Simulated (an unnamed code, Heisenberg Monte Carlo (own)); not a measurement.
# LaCo2As2: checking a spin model with pencil and paper

Given the computed couplings of LaCo2As2, work out by hand what they imply, and check the program's own numbers.

Calculated with the unnamed code; PBEsol; plane-wave spin-polarised DFT, collinear, PAW, exchange couplings from one run's states; PAW set soft_1.

In doubt: couplings from runs with rigid moments are approximate, which bears on exchange couplings and what follows from them.

### Step 1. Starting point

Symmetry: I4/mmm, No. 139, tetragonal system. Conventional cell: a = 4.044 Å, b = 4.044 Å, c = 10.520 Å, α = 90.00°, β = 90.00°, γ = 90.00°. Nearest to La lie 10 As at 3.21 to 3.81 Å and 8 Co at 3.32 Å. Nearest to Co lie 4 As at 2.34 Å and 4 Co at 2.86 Å and 4 La at 3.32 Å. Nearest to As lie 4 Co at 2.34 Å and 5 As at 2.90 to 3.71 Å and 5 La at 3.21 to 3.81 Å. Farther neighbours are not listed.

### Step 2. The couplings

input.yaml reads:

```yaml
crystal:
  lattice:
    - [-2.0222, 2.0222, 5.26]
    - [2.0222, -2.0222, 5.26]
    - [2.0222, 2.0222, -5.26]
  atoms:
    - { symbol: La, position: [0.0, 0.0, 0.0] }
    - { symbol: Co, position: [0.75, 0.25, 0.5], spin: 0.8 }
    - { symbol: Co, position: [0.25, 0.75, 0.5], spin: 0.8 }
    - { symbol: As, position: [0.36199, 0.36199, 0.0] }
    - { symbol: As, position: [0.63801, 0.63801, 0.0] }
magnetization:
  spin_polarized: true
kpoints:
  mp_grid: { grid: [14, 14, 14] }
  band_path:
    path:
      - [0.0, 0.0, 0.0]
      - [0.0, 0.0, 0.5]
      - [0.25, 0.25, 0.25]
      - [0.0, 0.5, 0.0]
      - [0.0, 0.0, 0.0]
      - [0.5, 0.5, -0.5]
      - [0.2869501948, 0.7130498052, -0.2869501948]
    npoints: 11
hamiltonian:
  xc: pbesol
  pseudopotentials: { kind: paw, paw: { folder: soft_1 }, xc_functional: pbe }
scf:
  occupations: { method: fermi_dirac, width: 0.1 }
  lower_state_search: "off"
output:
  write_bands: true
  eigenstates:
    nscf_kmesh: { grid: [14, 14, 14] }
    top_band: c76
    exchange_couplings: { magnetic: [{ species: Co }] }
checkpoint:
  read: ground.run
```

The run is started by

```
$ dft run input.yaml --threads 4 --pin off --max-ram 8192MiB --backend cpu --events-out ev --progress --plain --runs-dir out
```

Numbers of over 12 decimals in the logs are rounded to 6 here.

The program printed:

```text
[...]
k-point 0 ↑: bands = [... 34 lower, 13.5541, 13.6262, 13.8589, 13.9693, 15.7102, 15.7102, 16.6307, 17.0556, ... 4 higher]
  k-point 1 ↑: bands = [... 34 lower, 13.5221, 13.5699, 13.9544, 14.0011, 15.3448, 15.8485, 16.7298, 17.0518, ... 4 higher]
  k-point 2 ↑: bands = [... 34 lower, 13.4377, 13.4414, 14.0804, 14.0817, 14.8077, 16.1894, 16.9239, 17.0141, ... 4 higher]
  k-point 243 ↓: bands = [... 34 lower, 14.4091, 14.4091, 15.1526, 15.4224, 15.5905, 16.5656, 16.8591, 16.8591, ... 4 higher]
[key lines of the parts left out:]
SCF converged after 3 iterations
Magnetization: 1.5865 μB (38.2933 up, 36.7067 down)
Free energy (F): -25977.518937 eV
Fermi energy:    14.795519 eV
```

Wall time 5.2 min (4 threads of Arm Neoverse V1, shared host); peak memory 2.7 GiB.

No rotation is typed; constrained moments failed or did not fit here, and the run fell back to rigid ones.

This run about the ferromagnetic state, at rigid moments, gave the couplings below. The convention is E = −Σ J_ij e_i·e_j over ordered pairs of unit vectors, so every pair counts twice and J > 0 favours parallel moments. The Co atoms that carry the moments see the same couplings, so one of them stands for all; s is +1 for neighbours whose moment is parallel in this state and −1 for opposed ones.

```csv
distance (Å),neighbours z,s,J (meV)
2.86,4,+1,8.44
4.04,4,+1,-0.0959
5.26,2,+1,-0.0378
5.72,4,+1,1.27
5.99,8,+1,-0.0117
6.39,8,+1,-0.175
6.64,4,+1,-0.131
6.64,4,+1,0.295
7.77,8,+1,0.0717
8.09,4,+1,0.0315
8.28,16,+1,0.0441
```

Shells beyond 8.28 Å are left out: from this cut on the running sum stays, over the next shells, within 2.5 % of the sum out to 11.8 Å, so closeness to the program's value is partly built in; the exercise shows the formula.

### Step 3. Mean-field temperature

Replace the neighbours of one spin by their thermal mean, ⟨e_j⟩ = s_j m ẑ. Since each pair enters the energy twice, the spin feels E = −h e_z with h = 2 J₀ m and J₀ = Σ z s J. A classical unit vector in this field has m = L(h/k_BT), and the Langevin function starts as L(x) ≈ x/3. A solution with m ≠ 0 first appears where 2 J₀/(3 k_BT) = 1.

| distance (Å) | z × s × J | term (meV) | running J₀ (meV) | 2 J₀/3k_B (K) |
| --- | --- | --- | --- | --- |
| 2.86 | 4 × (+1) × (8.44) | 33.8 | 33.8 | 261 |
| 4.04 | 4 × (+1) × (-0.0959) | -0.384 | 33.4 | 258 |
| 5.26 | 2 × (+1) × (-0.0378) | -0.0756 | 33.3 | 258 |
| 5.72 | 4 × (+1) × (1.27) | 5.08 | 38.4 | 297 |
| 5.99 | 8 × (+1) × (-0.0117) | -0.0936 | 38.3 | 296 |
| 6.39 | 8 × (+1) × (-0.175) | -1.4 | 36.9 | 285 |
| 6.64 | 4 × (+1) × (-0.131) | -0.524 | 36.4 | 281 |
| 6.64 | 4 × (+1) × (0.295) | 1.18 | 37.5 | 290 |
| 7.77 | 8 × (+1) × (0.0717) | 0.574 | 38.1 | 295 |
| 8.09 | 4 × (+1) × (0.0315) | 0.126 | 38.2 | 296 |
| 8.28 | 16 × (+1) × (0.0441) | 0.706 | 38.9 | 301 |

With k_B = 0.08617 meV/K: T = 2 × 38.95 / (3 × 0.08617) = 301 K. The program, summing all shells, gives 302 K.

### Step 4. A check against total energies

The energy of a collinear order is −Σ z s J a spin, with the signs s of that order. Summed by program over every pair out to 11.8 Å, against the free energies of self-consistent runs at a smearing of 0.1 eV (meV a magnetic atom, above «ferro ++»; q in fractions of the reciprocal vectors of the smallest cell):

| typed order | from the couplings | self-consistent | largest moment (μB) |
| --- | --- | --- | --- |
| antiferro q=(0,0,1/2) +−−+ | 33.1 | 33.7 | 0.54 |
| antiferro q=(0,0,1/2) +−+− | 33.7 | 33.8 | 0.54 |
| antiferro q=(0,1/2,0) +−+− | 42.8 | 42.0 | 0.46 |

### Step 5. What came out

```
J₀ from the table                     : 38.9 meV
mean-field temperature by hand        : 301 K
mean-field temperature of the program : 302 K
```

What this shows: The table gives J₀ = 38.9 meV and a mean-field temperature of 301 K, 0.37 % from the program's value. Summed by distance, the neighbours at 2.86 Å support the order most, with 33.8 meV. The negative terms, 5 of 11, work against the order and lower J₀ by 2.48 meV together. The couplings miss the energies of the other orders by up to 2 %; leaving out the last 1 Å of pairs moves the sums by up to 0.178 meV. Fluctuations lower the estimate: 175 K by Tyablikov, 180 K by Monte Carlo (own code), smoothed heat-capacity peak and 197 K by its susceptibility peak, against 302 K in mean field.

What this leaves open: In sibling runs with other settings (strain; 6 of 6 at rigid moments) the mean-field temperature, where this order stays the lowest by its couplings, runs from 276 to 303 K. This exercise is set only for crystals whose listed pairs give the program's mean-field value within 4 %, so that agreement is no test of the method. Temperatures are for classical spins of fixed length. Couplings at rigid moments can miss size and sign. Moments collapsed or turned in other starts, so a Heisenberg model is a rough guide here. The cell is a database entry; whether it is the phase that this substance takes at low temperature was not checked, so the results belong to this structure alone. The program's own search for lower states was off in the run that this rests on.

[Logs and program files are shortened in this print: banners, set-up blocks, solver, clock and traceback lines can be left out without a mark of their own.]

[Logs are printed without paths, hosts, clocks, repeated set-up lines and the standing remarks that a program may print on its own settings, such as how far it seeks lower states.]

[Hosts, paths, dates, database ids (printed as entryN), source tags and the programs' standing remarks are cut or masked in the printed files.]

[Where a cell is said to come from a database of computed structures, the database is the Materials Project.]
